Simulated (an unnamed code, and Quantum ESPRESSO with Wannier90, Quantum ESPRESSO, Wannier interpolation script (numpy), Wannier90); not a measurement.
# Do two codes agree on the Hall response of SrCd?

The same cell of SrCd goes through two programs. Which numbers are robust?

Main program and level: unnamed code, and Quantum ESPRESSO with Wannier90; PBE, plane waves, spinors with spin–orbit coupling; Wannier interpolation.

## (1) Starting point

It takes space group Pm-3m (No. 221, cubic). The conventional cell has a = 4.003 Å, b = 4.003 Å, c = 4.003 Å, α = 90.00°, β = 90.00°, γ = 90.00°. Sr has 8 Cd at 3.47 Å nearest. Nearest to Cd lie 8 Sr at 3.47 Å. Farther neighbours are not listed.

The cell is taken from the Crystallography Open Database. 

## (2) Self-consistent run, the unnamed code

A spin Hall current needs spin–orbit coupling here, so the states are spinors from the start. The run fixes the density and the energy scale for the windows of the Wannier step. A path through the zone is solved too, as a test for the model.

input.yaml

```yaml
crystal:
  lattice:
    - [4.003, 0.0, 0.0]
    - [0.0, 4.003, 0.0]
    - [0.0, 0.0, 4.003]
  atoms:
    - { symbol: Sr, position: [0.5, 0.5, 0.5] }
    - { symbol: Cd, position: [0.0, 0.0, 0.0] }
kpoints:
  mp_grid: { grid: [5, 5, 5] }
  band_path:
    path:
      - [0.0, 0.0, 0.0]
      - [0.0, 0.5, 0.0]
      - [0.5, 0.5, 0.0]
      - [0.0, 0.0, 0.0]
      - [0.5, 0.5, 0.5]
      - [0.0, 0.5, 0.0]
    npoints: 15
scf:
  occupations: { method: fermi_dirac, width: 0.05 }
  n_extra_bands: 24
  max_iter: 120
hamiltonian:
  xc: pbe
magnetization:
  noncollinear: true
  spin_orbit: true
output:
  write_bands: true
  eigenvalues: true
checkpoint:
  write: ck
basis:
  ecutwfc: "40.4 Ry"
```

Run with:

```console
> dft run input.yaml --threads 2 --pin off --max-ram 6144MiB --backend cpu --events-out ev --progress --plain --runs-dir out
```

Numbers of over 12 decimals in the logs are rounded to 6 here.

What it wrote:

```text
scf.n_extra_bands = 24 over 30 filled bands (N_el = 30.0): the run solves 54 bands
Engine: dft, aarch64-unknown-linux-gnu
Pseudopotentials: kind: paw_fr
Pseudopotential: Sr, paw_fr, valence charge 10, recommended cutoff 420 eV (normal), Sr.paw#standard-fr
Pseudopotential: Cd, paw_fr, valence charge 20, recommended cutoff 420 eV (normal), Cd.paw#standard-fr
Functional definition: PBE
[...]
k-point 0: bands = [... 26 lower, 3.4339, 3.4339, 10.5867, 10.5867, 10.5867, 10.5867, 12.9321, 12.9321, ... 20 higher]
  k-point 1: bands = [... 26 lower, 3.8943, 3.8943, 9.6730, 9.6730, 10.7068, 10.7068, 12.2451, 12.2451, ... 20 higher]
  k-point 2: bands = [... 26 lower, 5.1361, 5.1361, 7.4802, 7.4802, 10.9346, 10.9346, 11.5244, 11.5244, ... 20 higher]
  k-point 9: bands = [... 26 lower, 7.0078, 7.0078, 8.6544, 8.6544, 8.7774, 8.7774, 10.2887, 10.2887, ... 20 higher]
[key lines of the parts left out:]
SCF converged after 7 iterations
Magnetization: |M| = 0.0000 μB,  M = (+0.0000, +0.0000, +0.0000) μB
Free energy (F): -11802.681315 eV
Fermi energy:    9.152414 eV
```

Run time: 22 s. Hardware: 2 threads of Arm Neoverse V2, shared host; peak memory 0.7 GiB.

Numbers from this step:

- Fermi energy: 9.152 eV

The run, held to time reversal, converged; its Fermi energy lies at 9.15 eV on this program's zero.

## (3) Wannier functions

Hall sums need up to millions of k-points, far too many to solve directly. Wannier functions carry the Hamiltonian from a coarse mesh to any point. States in the frozen window are kept exactly on the mesh, and the wide outer window gives the s and p orbitals states to project on.

Trial orbitals: Sr 5s, Sr 5p, Sr 4d, Cd 5s, Cd 5p and Cd 4d (36 spinor functions). The windows are counted from the Fermi energy of the run before: outer to 24.6 eV above it, frozen to 3.0 eV.

input.yaml, the sections that differ from step 2:

```yaml
kpoints:
  mp_grid: { grid: [5, 5, 5] }
checkpoint:
  read: ck
output:
  wannier:
    kmesh: [4, 4, 4]
    projections:
      - { species: Sr, l: s, shell: 5 }
      - { species: Sr, l: p, shell: 5 }
      - { species: Sr, l: d, shell: 4 }
      - { species: Cd, l: s, shell: 5 }
      - { species: Cd, l: p, shell: 5 }
      - { species: Cd, l: d, shell: 4 }
    seedname: w
    disentanglement: { window: [0.1, 33.8], frozen_window: [0.1, 12.15] }
# crystal, scf, hamiltonian, magnetization, basis: as in step 2
```

What it wrote:

```text
Sr: the file doesn't list 4d, so it is added from the neutral free atom; the dataset's partial waves leave at most 4.5e-5 of an orbital's norm unspanned inside its sphere
Sr: the file doesn't list 5p, so it is added from the neutral free atom; the dataset's partial waves leave at most 1.3e-4 of an orbital's norm unspanned inside its sphere
[...]
k-point 0: bands = [... 26 lower, 3.4339, 3.4339, 10.5866, 10.5866, 10.5866, 10.5866, 12.9321, 12.9321, ... 20 higher]
  k-point 1: bands = [... 26 lower, 3.8943, 3.8943, 9.6730, 9.6730, 10.7067, 10.7067, 12.2450, 12.2450, ... 20 higher]
  k-point 2: bands = [... 26 lower, 5.1361, 5.1361, 7.4802, 7.4802, 10.9345, 10.9345, 11.5244, 11.5244, ... 20 higher]
  k-point 9: bands = [... 26 lower, 7.0078, 7.0078, 8.6544, 8.6544, 8.7774, 8.7774, 10.2887, 10.2887, ... 20 higher]
[key lines of the parts left out:]
SCF converged after 3 iterations
Magnetization: |M| = 0.0000 μB,  M = (+0.0000, +0.0000, +0.0000) μB
Free energy (F): -11802.681315 eV
Fermi energy:    9.152414 eV
```

The job ended after 45 s (2 threads; peak memory 1 GiB; 88 s of CPU time).

The run warns that some states missed the solver's threshold; the test on the path below shows whether that reached the model.

The run wrote the overlaps, projections and energies for the next step.

## (4) Berry-phase sums

Now the model is summed over the zone. Several meshes show the convergence; the finer ones use the symmetry of the state to skip equivalent points.

A script picks the subspace from the projections, lowers the spread by a short descent, and takes spin and orbital operators from the orthonormalised projections. Pairs of states closer than 0.02 eV are damped in the spin and orbital sums (the key broadening serves the optics alone). Meshes are rounded to multiples of the Wannier mesh, and the results are averaged over the point group, which imposes its zeros and equalities. The tops of the windows are set anew from the energies on the Wannier mesh. 

berry.in

```
seed = w
model = projections
fermi_energy = 9.15241
temperature = 100
threads = 2
electrons = 14
meshes = 24 24 24  52 52 52  80 80 80
reduce_mesh = true
outer_window = 0.1 33.66
frozen_window = 0.1 12.15
subspace_iterations = 15
spread_steps = 150
start = atomic
broadening = 0.1
bands_file = bands.tsv
path = 0 0 0  0 0.5 0  0.5 0.5 0  0 0 0  0.5 0.5 0.5  0 0.5 0
check_window = 1.5
```

Run with:

```console
> python berry.py berry.in
```

What it wrote:

```text
Wannier interpolation of Berry-phase quantities

 bands 86, functions 36, k-points 64 (4 4 4), neighbours 6
 states in the outer window: 64 to 66; frozen: 16 to 20
 subspace: Omega_I = 42.5481 A^2 after 15 iterations; least singular value of the projections 9.02e-02; spread descent 31 steps; share on the trial orbitals 0.9913
 total spread 69.4325 A^2
   n      centre (A)                     spread (A^2)
   1    2.0015    2.0015    2.0015     2.6537
   2    2.0015    2.0015    2.0015     2.6537
   3    2.0015    2.0015    2.0015     3.3762
   4    2.0015    2.0015    2.0015     3.3762
   5    2.0015    2.0015    2.0015     3.3766
   6    2.0015    2.0015    2.0015     3.3766
[...]
sums are averaged over 96 operations of the point group (48 with time reversal)
 Fermi level of the model for 14 electrons at 100 K: 9.2224 eV (+70 meV from the typed one)

 bands on the path within 1.5 eV of the Fermi level: miss against the run's own, r.m.s. 23.8 meV, largest 60 meV (548 levels)
 model ready after 8 s

 anomalous Hall conductivity at the Fermi level (S/cm)
   mesh            T = 0: yz          zx          xy    |  T: yz          zx          xy       seconds   points summed
   24   24   24          0.0         0.0         0.0  |         0.0         0.0         0.0      16.1     13824
   52   52   52          0.0         0.0         0.0  |         0.0         0.0         0.0       6.4      5376
   80   80   80          0.0         0.0         0.0  |         0.0         0.0         0.0      21.2     18304
 mesh 24 24 24: spin Hall z:xy x:yz y:zx      77.6      77.6      77.6; orbital    1645.8    1645.8    1645.8; Nernst   0.000   0.000   0.000
 mesh 52 52 52: spin Hall z:xy x:yz y:zx      73.6      73.6      73.6; orbital    1654.9    1654.9    1654.9; Nernst   0.000   0.000   0.000
 mesh 80 80 80: spin Hall z:xy x:yz y:zx      72.5      72.5      72.5; orbital    1649.2    1649.2    1649.2; Nernst   0.000   0.000   0.000
 largest part removed by the averaging on the shifted mesh 24 24 24 (noise of model and mesh): ahc 0, shc 13, ohc 17

 at the Fermi level, T = 100 K: states below 13.998, density of states 1.455 /eV a cell
[...]
plasma energies xx yy zz (eV):    4.689    4.689    4.689
[...]
spin Hall conductivity ((hbar/e) S/cm); rows current, columns field
   x         0.0        0.0        0.0
             0.0        0.0       72.5
             0.0      -72.5        0.0
   y         0.0        0.0      -72.5
             0.0        0.0        0.0
            72.5        0.0        0.0
   z         0.0       72.5        0.0
           -72.5        0.0        0.0
             0.0        0.0        0.0
 orbital (atom-centred) Hall conductivity ((hbar/e) S/cm); rows current, columns field
   x         0.0        0.0        0.0
             0.0        0.0     1649.2
             0.0    -1649.2        0.0
   y         0.0        0.0    -1649.2
             0.0        0.0        0.0
          1649.2        0.0        0.0
   z         0.0     1649.2        0.0
         -1649.2        0.0        0.0
             0.0        0.0        0.0
[...]
done after 52 s
```

Elapsed: 52 s, on 2 threads; peak memory 0.34 GiB; 99 s of CPU time.

Counting electrons on the dense mesh moves the Fermi energy by +70 meV from the typed one; the mesh and smearing of the self-consistent run and the miss of the model all enter. All sums of the script use the moved value.

The model follows the run's bands within 1.5 eV of the Fermi energy to 24 meV r.m.s. and 60 meV at worst, inside the 50 and 400 meV that were set as limits.

On the meshes from coarse to fine the spin Hall component z:xy at 100 K reads 78, 74 and 72 (hbar/e) S/cm. The last step changes it by about 2 %, so at the Fermi energy the sum has settled for this model.

T = 100 K, mesh [80, 80, 80]. The spin Hall conductivity, z:xy = x:yz = y:zx by shift of the Fermi energy, zero at the neutral filling:

```csv
shift of the Fermi energy (eV),"spin Hall conductivity, z:xy = x:yz = y:zx ((hbar/e) S/cm)"
-1.50,10.3
-1.35,11.9
-1.20,14.1
-1.05,18.5
-0.95,25.9
-0.80,55
-0.65,-0.5
-0.50,-13.1
-0.35,-0.8
-0.20,2.3
-0.05,0
0.00,72.5
0.05,140
0.20,152
0.35,155
0.50,164
0.65,175
0.80,171
0.95,106
1.05,16.9
1.20,-73.1
1.35,-60.1
1.50,-16
```

## (5) SCF on spinors, Quantum ESPRESSO

The second program starts from the same cell.

scf.in

```
&control
  calculation = 'scf', prefix = 'w', outdir = './tmp', pseudo_dir = './pseudo'
/
&system
  ibrav = 0, nat = 2, ntyp = 2
  ecutwfc = 104
  occupations = 'smearing', smearing = 'fd', degauss = 0.003675
  nbnd = 55
  noncolin = .true., lspinorb = .true.
/
&electrons
  conv_thr = 1e-09, mixing_beta = 0.4, mixing_mode = 'TF', electron_maxstep = 100
/
CELL_PARAMETERS angstrom
 4.00300000 0.00000000 0.00000000
 0.00000000 4.00300000 0.00000000
 0.00000000 0.00000000 4.00300000
ATOMIC_SPECIES
 Sr 1.0 Sr.upf
 Cd 1.0 Cd.upf
ATOMIC_POSITIONS crystal
 Sr 0.50000000 0.50000000 0.50000000
 Cd 0.00000000 0.00000000 0.00000000
K_POINTS automatic
 5 5 5 0 0 0
```

Run with:

```console
> OMP_NUM_THREADS=1 mpirun -n 2 pw.x -nk 2 -in scf.in > scf.out
```

What it wrote:

```text
[excerpt: banner, timings and solver notes left out]
Program PWSCF v.7.5 starts
     bravais-lattice index     =            0
     lattice parameter (alat)  =       7.5646  a.u.
     unit-cell volume          =     432.8659 (a.u.)^3
     number of atoms/cell      =            2
     number of atomic types    =            2
     number of electrons       =        30.00
     number of Kohn-Sham states=           55
[...]
Called by electrons:
     Called by c_bands:
     Called by *egterg:
     Called by h_psi:
     General routines
     Parallel routines
=------------------------------------------------------------------------------=
   JOB DONE.
=------------------------------------------------------------------------------=
=------------------------------------------------------------------------------=
   JOB DONE.
=------------------------------------------------------------------------------=
[key lines of the parts left out:]
!    total energy              =    -419.13516569 Ry
the Fermi energy is     9.2564 ev
convergence has been achieved in  11 iterations
```

Read from the output:

```yaml
fermi_energy: 9.256 eV
```

The run, held to time reversal, converged; its Fermi energy lies at 9.26 eV on this program's zero.

## (6) States on the Wannier mesh

This interface needs every point of a uniform mesh, without symmetry, and many empty states for the outer window.

nscf.in

```
&control
  calculation = 'nscf', prefix = 'w', outdir = './tmp', pseudo_dir = './pseudo', verbosity = 'low'
/
&system
  ibrav = 0, nat = 2, ntyp = 2
  ecutwfc = 104
  occupations = 'smearing', smearing = 'fd', degauss = 0.003675
  nbnd = 90
  noncolin = .true., lspinorb = .true.
  nosym = .true., noinv = .true.
/
&electrons
  conv_thr = 1e-09, mixing_beta = 0.4, mixing_mode = 'TF', electron_maxstep = 100, diago_full_acc = .true.
/
CELL_PARAMETERS angstrom
 4.00300000 0.00000000 0.00000000
 0.00000000 4.00300000 0.00000000
 0.00000000 0.00000000 4.00300000
ATOMIC_SPECIES
 Sr 1.0 Sr.upf
 Cd 1.0 Cd.upf
ATOMIC_POSITIONS crystal
 Sr 0.50000000 0.50000000 0.50000000
 Cd 0.00000000 0.00000000 0.00000000
K_POINTS crystal
64
 0.0000000000 0.0000000000 0.0000000000 0.01562500
 0.0000000000 0.0000000000 0.2500000000 0.01562500
 0.0000000000 0.0000000000 0.5000000000 0.01562500
 ... (the rest of the uniform mesh)
```

Run with:

```console
> OMP_NUM_THREADS=1 mpirun -n 2 pw.x -nk 2 -in nscf.in > nscf.out
```

What it wrote:

```text
[excerpt: banner, timings and solver notes left out]
[banner, memory and clock lines left out]
     bravais-lattice index     =            0
     lattice parameter (alat)  =       7.5646  a.u.
     unit-cell volume          =     432.8659 (a.u.)^3
     number of atoms/cell      =            2
     number of atomic types    =            2
     number of electrons       =        30.00
     number of Kohn-Sham states=           90
     kinetic-energy cutoff     =     104.0000  Ry
     charge density cutoff     =     416.0000  Ry
[...]
22.7306  22.7306  26.0683  26.0683  26.1368  26.1368  26.4339  26.4339
    27.3279  27.3279  27.9105  27.9105  27.9679  27.9679  29.5029  29.5029
    32.0437  32.0437  32.0635  32.0635  33.8228  33.8228  33.9118  33.9118
    35.5086  35.5086  35.6234  35.6234  36.0700  36.0700  36.0737  36.0737
    37.0938  37.0938
     the Fermi energy is     9.4911 ev
     (compare with:     9.2564 eV, computed in scf)
     XML data file, pseudopotentials, collected wavefunctions
```

## (7) The interface to Wannier90

Overlaps between neighbouring points give spreads and the position operator; the spin matrices serve the spin current.

pw2wan.in

```
&inputpp
  outdir = './tmp', prefix = 'w', seedname = 'w'
  write_mmn = .true., write_amn = .true., write_spn = .true., spn_formatted = .true.
/
```

Run with:

```console
> OMP_NUM_THREADS=1 mpirun -n 2 pw2wannier90.x -in pw2wan.in > pw2wannier90.out
```

What it wrote:

```text
[excerpt: banner, timings and solver notes left out]
[banner, memory and clock lines left out]
     Reading nscf_save data
     ./tmp/w.save/
     IMPORTANT: XC functional enforced from input :
     Exchange-correlation= PBE
                           (   1   4   3   4   0   0   0)
     Any further DFT definition will be discarded
     Please, verify this is what you really want
     Reading collected, re-writing distributed wavefunctions
      Spin CASE ( non-collinear )
  Wannier mode is: standalone
  -----------------
  *** Reading nnkp
  -----------------
[...]
0.500000    0.500000    0.500000  1  1  1    1.000000
[... cut ...]
  *** Compute  A projections
  Number of local k points =       64
  AMN calculated
  ---------------
  *** Compute  M
  ---------------
  Number of local k points =       64
  MMN calculated
  ------------------
  *** Compute  Spin
  ------------------
  Number of local k points =       64
  SPIN calculated
  *** Orbital terms are not computed
  *** SHC terms are not computed
  ----------------
  *** Write bands
  ----------------
  *** Plot info is not printed
  *** Parity info is not printed
  ------------
  *** Stop pp
  ------------
     Internal routines:
     Internal routines:
```

## (8) Subspace and localisation

Wannier90 first disentangles the subspace, then fixes the gauge.

w.win

```
num_wann = 36
num_bands = 74
exclude_bands = 1-16
dis_win_max = 35.85
dis_froz_max = 12.26
dis_num_iter = 200
dis_conv_tol = 1e-7
dis_mix_ratio = 0.8
num_iter = 200
conv_tol = 1e-6
conv_window = 4
num_print_cycles = 50
guiding_centres = true
spinors = true
spn_formatted = true
write_u_matrices = true
begin projections
f=0.500000,0.500000,0.500000:s;p;d
f=0.000000,0.000000,0.000000:s;p;d
end projections
begin unit_cell_cart
ang
 4.00300000 0.00000000 0.00000000
 0.00000000 4.00300000 0.00000000
 0.00000000 0.00000000 4.00300000
end unit_cell_cart
begin atoms_frac
Sr 0.50000000 0.50000000 0.50000000
Cd 0.00000000 0.00000000 0.00000000
end atoms_frac
mp_grid = 4 4 4
begin kpoints
 0.0000000000 0.0000000000 0.0000000000
 0.0000000000 0.0000000000 0.2500000000
 0.0000000000 0.0000000000 0.5000000000
 ... (the rest of the uniform mesh)
end kpoints
```

Run with:

```console
> OMP_NUM_THREADS=1 mpirun -n 2 wannier90.x w > wannier90.out
```

What it wrote:

```text
[excerpt: banners, tables of k-points and intermediate centres left out]
                                    SYSTEM
                                    ------
                              Lattice Vectors (Ang)
                    a_1     4.003000   0.000000   0.000000
                    a_2     0.000000   4.003000   0.000000
                    a_3     0.000000   0.000000   4.003000
                   Unit Cell Volume:      64.14411  (Ang^3)
                        Reciprocal-Space Vectors (Ang^-1)
                    b_1     1.569619   0.000000   0.000000
[...]
 All done: wannier90 exiting
```

Read from the output:

| Property | Result |
| --- | --- |
| gauge-invariant spread | 41.61 Å² |
| diagonal spread | 0.003025 Å² |
| off-diagonal spread | 10.25 Å² |
| total spread | 51.87 Å² |

Interpolated by postw90 (geninterp) along a path through the zone, the model misses the run's bands near the Fermi energy by 24 meV r.m.s. (69 meV at most).

[end of part 1 of 2]

[Logs and program files are shortened in this print: banners, set-up blocks, solver, clock and traceback lines can be left out without a mark of their own.]

[Logs are printed without paths, hosts, clocks, repeated set-up lines and the standing remarks that a program may print on its own settings, such as how far it seeks lower states.]

[Hosts, paths, dates, database ids (printed as entryN), source tags and the programs' standing remarks are cut or masked in the printed files.]

[Where a cell is said to come from a database of computed structures, the database is the Materials Project.]

[Lattice constants of own cells that a recipe calls measured were typed without a cited source.]
